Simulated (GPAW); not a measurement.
# MgTe: second-harmonic generation and kin

Wanted: χ(2) of MgTe below and across the gap.

Program: GPAW 26.7.0. Level of theory: DFT, LDA, plane-wave PAW (GPAW data sets), scalar-relativistic, independent-particle second-harmonic generation. Results are calculated unless marked as measured.

Most raw output is cut from this account.

### 1. Set-up

The structure is hexagonal, space group P6_3mc (No. 186). Conventional cell: a = 4.520 Å, b = 4.520 Å, c = 7.330 Å, α = 90.00°, β = 90.00°, γ = 120.00°. Te has 4 Mg at 2.74 to 2.82 Å nearest. Mg has 4 Te at 2.74 to 2.82 Å nearest. Farther neighbours and most contacts between anions are not listed.

### 2. Ground state

The self-consistent density comes first; it also tells whether there is a gap, which decides the occupations and the need for a Drude term.

This step: DFT, LDA, plane-wave PAW (GPAW data sets), scalar-relativistic, ground state (GPAW 26.7.0).

File gs.py:

```python
from ase import Atoms
from ase.dft.bandgap import bandgap
from gpaw import GPAW, PW, FermiDirac

atoms = Atoms(['Te', 'Te', 'Mg', 'Mg'],
              cell=[[4.519999999997, 0.000000000000, 0.000000000000],
                    [-2.259999999998, 3.914434825103, 0.000000000000],
                    [0.000000000000, 0.000000000000, 7.330000000000]],
              scaled_positions=[[0.666666666667, 0.333333333333, 0.885000000000],
                                [0.333333333333, 0.666666666667, 0.385000000000],
                                [0.666666666667, 0.333333333333, 0.500000000000],
                                [0.333333333333, 0.666666666667, 0.000000000000]],
              pbc=[True, True, True])
atoms.calc = GPAW(mode=PW(400), xc='LDA', kpts={'size': (6, 6, 3), 'gamma': True},
                  occupations=FermiDirac(0.05), maxiter=150, txt='gs.txt')
print('energy (eV)', atoms.get_potential_energy())
print('Fermi level (eV)', atoms.calc.get_fermi_level())
print('valence electrons', atoms.calc.get_number_of_electrons())
print('gap (eV)', bandgap(atoms.calc, output=None)[0])
print('direct gap (eV)', bandgap(atoms.calc, direct=True, output=None)[0])
atoms.calc.write('gs.gpw')
```

The run is started by

```console
$ OMP_NUM_THREADS=1 python gs.py
```

It took 17 s on 1 thread of Arm Neoverse V1, shared host; peak memory 0.16 GiB.

Numbers from this step:

```
energy                 : -14.77 eV
Fermi energy           : 3.224 eV
gap on the k-mesh      : 2.329 eV
direct gap on the mesh : 2.329 eV
electrons              : 32
```

There is a gap, 2.33 eV on this mesh (points off the mesh can give less).

### 3. Momentum matrix elements

Second-order sums need momentum matrix elements between all pairs of bands on a mesh that isn't folded by the point group.

This step: DFT, LDA, plane-wave PAW (GPAW data sets), scalar-relativistic, bands at fixed density, momentum matrix elements (GPAW 26.7.0).

File nlo.py:

```python
from ase.dft.bandgap import bandgap
from gpaw import GPAW, FermiDirac
from gpaw.nlopt.matrixel import make_nlodata

calc = GPAW('gs.gpw').fixed_density(kpts={'size': (6, 6, 4), 'gamma': False}, nbands=38, convergence={'bands': 32},
                                    occupations=FermiDirac(0.001), symmetry={'point_group': False, 'time_reversal': True}, txt='nlo.txt')
print('gap (eV)', bandgap(calc, output=None)[0])
print('direct gap (eV)', bandgap(calc, direct=True, output=None)[0])
print('top band over the Fermi level (eV)', min(calc.get_eigenvalues(kpt=k)[31] for k in range(len(calc.get_ibz_k_points()))) - calc.get_fermi_level())
calc.write('nlo.gpw', mode='all')
make_nlodata('nlo.gpw', ni=4, nf=32).write('mml.npz')
```

The run is started by

```console
$ OMP_NUM_THREADS=1 python nlo.py
```

The job ended after 2.5 min (1 thread; peak memory 0.3 GiB).

Numbers from this step:

| Property | Result |
| --- | --- |
| direct gap on the mesh | 3.024 eV |

### 4. Second-harmonic generation

The second-order response, which needs sums over three bands.

This step: DFT, LDA, plane-wave PAW (GPAW data sets), scalar-relativistic, independent-particle second-harmonic generation (GPAW 26.7.0).

File shg.py:

```python
import numpy as np
from gpaw.mpi import world
from gpaw.nlopt.basic import NLOData
from gpaw.nlopt.shg import get_shg

nlodata = NLOData.load('mml.npz', comm=world)
w = np.linspace(0.05, 6, 121)
for pol in ['xxz', 'zxx', 'zzz']:
    x = get_shg(nlodata, freqs=w, eta=0.1, pol=pol, eshift=0, gauge='lg', out_name=f'shg_{pol}.npy')
    np.savetxt(f'shg_{pol}.txt', np.c_[w, x[1].real * 1e12, x[1].imag * 1e12], fmt='%.5g', header='eV, Re and Im chi(2) in pm/V')
```

The run is started by

```console
$ OMP_NUM_THREADS=1 python shg.py
```

Run time: 29 s. Hardware: 1 thread; peak memory 0.1 GiB.

Numbers from this step:

| Item | Value |
| --- | --- |
| largest chi(2) component at low energy | 26.71 pm/V |
| largest chi(2) at a resonance | 294.3 pm/V |

Sum at mesh points, not converged in k. Table of |χ(2)(−2ω;ω,ω)| by pump photon energy:

```csv
pump photon energy (eV),xxz (pm/V),zxx (pm/V),zzz (pm/V)
0.25,11.7,17.6,27.3
0.50,12.5,18.8,29.4
0.75,14.1,21.0,33.6
1.00,17.0,25.1,41.4
1.25,22.6,32.9,57.5
1.50,31.6,48.5,86.2
1.75,39.6,72.0,124
2.00,83.1,111,199
2.25,131,145,128
2.50,122,140,157
2.75,148,122,263
3.00,101,187,182
3.25,88.8,85.3,240
3.50,108,119,146
3.75,60.4,5.39,154
4.00,52.2,70.4,106
4.25,41.1,54.1,53.9
4.50,27.4,25.5,34.3
4.75,13.3,6.86,26.4
5.00,40.8,9.81,12.2
5.25,14.0,23.9,44.2
5.50,9.75,22.0,61.4
5.75,5.73,6.17,31.0
6.00,7.63,22.2,17.8
```

### 5. Shift current

Without inversion, absorption moves charge within the cell, which gives a direct current under uniform light.

This step: DFT, LDA, plane-wave PAW (GPAW data sets), scalar-relativistic, independent-particle shift current (GPAW 26.7.0).

File shift.py:

```python
import numpy as np
from gpaw.mpi import world
from gpaw.nlopt.basic import NLOData
from gpaw.nlopt.shift import get_shift

nlodata = NLOData.load('mml.npz', comm=world)
w = np.linspace(0.0, 8, 121)
for pol in ['xxz', 'zxx', 'zzz']:
    x = get_shift(nlodata, freqs=w, eta=0.2, pol=pol, eshift=0, Etol=0.01, out_name=f'shift_{pol}.npy')
    np.savetxt(f'shift_{pol}.txt', np.c_[w, x[1].real * 1e6], fmt='%.5g', header='eV, sigma in uA/V^2')
```

The run is started by

```console
$ OMP_NUM_THREADS=1 python shift.py
```

It took 1.5 s on 1 thread; peak memory 0.1 GiB.

This step gave:

| Item | Value |
| --- | --- |
| largest shift conductivity in size | 50.66 uA/V² |

Sum at mesh points, not converged in k. Shift-current conductivity against photon energy; values in uA/V²:

```csv
photon energy (eV),xxz,zxx,zzz
0.00,0,0,0
0.25,0.0240,0.0184,-0.0610
0.50,0.0488,0.0373,-0.124
0.75,0.0752,0.0572,-0.192
1.00,0.104,0.0786,-0.267
1.25,0.137,0.102,-0.355
1.50,0.176,0.130,-0.460
1.75,0.222,0.162,-0.592
2.00,0.281,0.202,-0.766
2.25,0.359,0.256,-1.02
2.50,0.468,0.346,-1.43
2.75,0.639,0.559,-2.30
3.00,0.945,1.12,-4.28
3.25,1.59,0.872,-5.21
3.50,2.76,0.614,-9.17
3.75,2.66,-1.04,-17.9
4.00,4.67,-3.94,-26.1
4.25,10.7,-6.33,-18.6
4.50,16.8,5.76,-16.5
4.75,21.7,27.3,-24.5
5.00,25.8,34.2,-39.0
5.25,20.1,26.4,-46.9
5.50,15.0,20.0,-49.2
5.75,12.6,14.3,-43.7
6.00,9.85,16.4,-39.9
6.25,9.90,10.8,-30.3
6.50,7.07,9.98,-25.3
6.75,2.96,10.9,-23.8
7.00,-2.38,10.6,-17.7
7.25,2.13,7.51,-8.81
7.50,6.63,4.60,-4.70
7.75,10.2,3.44,-5.51
8.00,10.8,2.15,-4.06
```

### 6. Scissors in SHG of 1 eV

A scissors shift moves all empty bands up rigidly, as a cheap stand-in for the quasiparticle correction.

This step: DFT, LDA, plane-wave PAW (GPAW data sets), scalar-relativistic, independent-particle second-harmonic generation (GPAW 26.7.0).

File shg.py:

```python
import numpy as np
from gpaw.mpi import world
from gpaw.nlopt.basic import NLOData
from gpaw.nlopt.shg import get_shg

nlodata = NLOData.load('mml.npz', comm=world)
w = np.linspace(0.05, 6, 121)
for pol in ['xxz', 'zxx']:
    x = get_shg(nlodata, freqs=w, eta=0.2, pol=pol, eshift=1, gauge='lg', out_name=f'shg_{pol}.npy')
    np.savetxt(f'shg_{pol}.txt', np.c_[w, x[1].real * 1e12, x[1].imag * 1e12], fmt='%.5g', header='eV, Re and Im chi(2) in pm/V')
```

The run is started by

```console
$ OMP_NUM_THREADS=1 python shg.py
```

Elapsed: 20 s, on 1 thread; peak memory 0.1 GiB.

Numbers from this step:

```
largest chi(2) component at low energy : 10.47 pm/V
largest chi(2) at a resonance          : 85.72 pm/V
```

Sum at mesh points, not converged in k. Table of |χ(2)(−2ω;ω,ω)| by pump photon energy:

```csv
pump photon energy (eV),xxz (pm/V),zxx (pm/V)
0.25,7.18,10.6
0.50,7.50,11.0
0.75,8.09,11.8
1.00,9.03,13.1
1.25,10.5,15.2
1.50,12.9,18.4
1.75,16.9,24.1
2.00,22.4,33.9
2.25,30.7,48.1
2.50,51.7,68.7
2.75,73.1,84.1
3.00,74.3,78.7
3.25,79.3,76.3
3.50,65.7,79.2
3.75,55.4,49.6
4.00,58.0,42.3
4.25,43.9,19.1
4.50,31.6,24.7
4.75,28.0,29.5
5.00,25.9,24.2
5.25,25.9,10.3
5.50,18.3,3.41
5.75,12.8,11.3
6.00,9.04,6.17
```

The low-energy χ(2) zxx goes from 17.3 to 10.5 pm/V, at about the same cost with the bands' step included (this step alone took 20 s, against 29 s).

### 7. Outcome

| Quantity | Value |
| --- | --- |
| largest chi(2) component at low energy (second-harmonic generation, zzz) | 26.7 pm/V |
| largest shift conductivity in size (shift current) | 50.7 uA/V² |
| largest chi(2) component at low energy (scissors in SHG of 1 eV, zxx) | 10.5 pm/V |

**Reading.** χ(2) at low energy, read on the largest component that both runs hold, moves in “scissors in SHG of 1 eV” (-39 %). The largest component at low energy is 26.7 pm/V; the highest resonance of the components run reaches 294 pm/V on the program's fine grid, a height that hangs on mesh and broadening. Heights and fine structure depend on the k-mesh and the broadening typed. These are independent-particle sums without local fields or excitons; the scissors shift is typed, and χ(2) falls as the gap grows. Far below the gap xxz and zxx should agree (Kleinman symmetry); they don't here, so these values are doubtful. Spin-orbit coupling is left out although heavy atoms are present. Second-order sums converge slowly in k, and this mesh is coarse, so single components can be off by a large factor.

[Machine, clock and banner lines and Python warnings are left out of the logs.]

[Logs are printed without paths, hosts, clocks, repeated set-up lines and the standing remarks that a program may print on its own settings, such as how far it seeks lower states.]

[Hosts, paths, dates, database ids (printed as entryN), source tags and the programs' standing remarks are cut or masked in the printed files.]
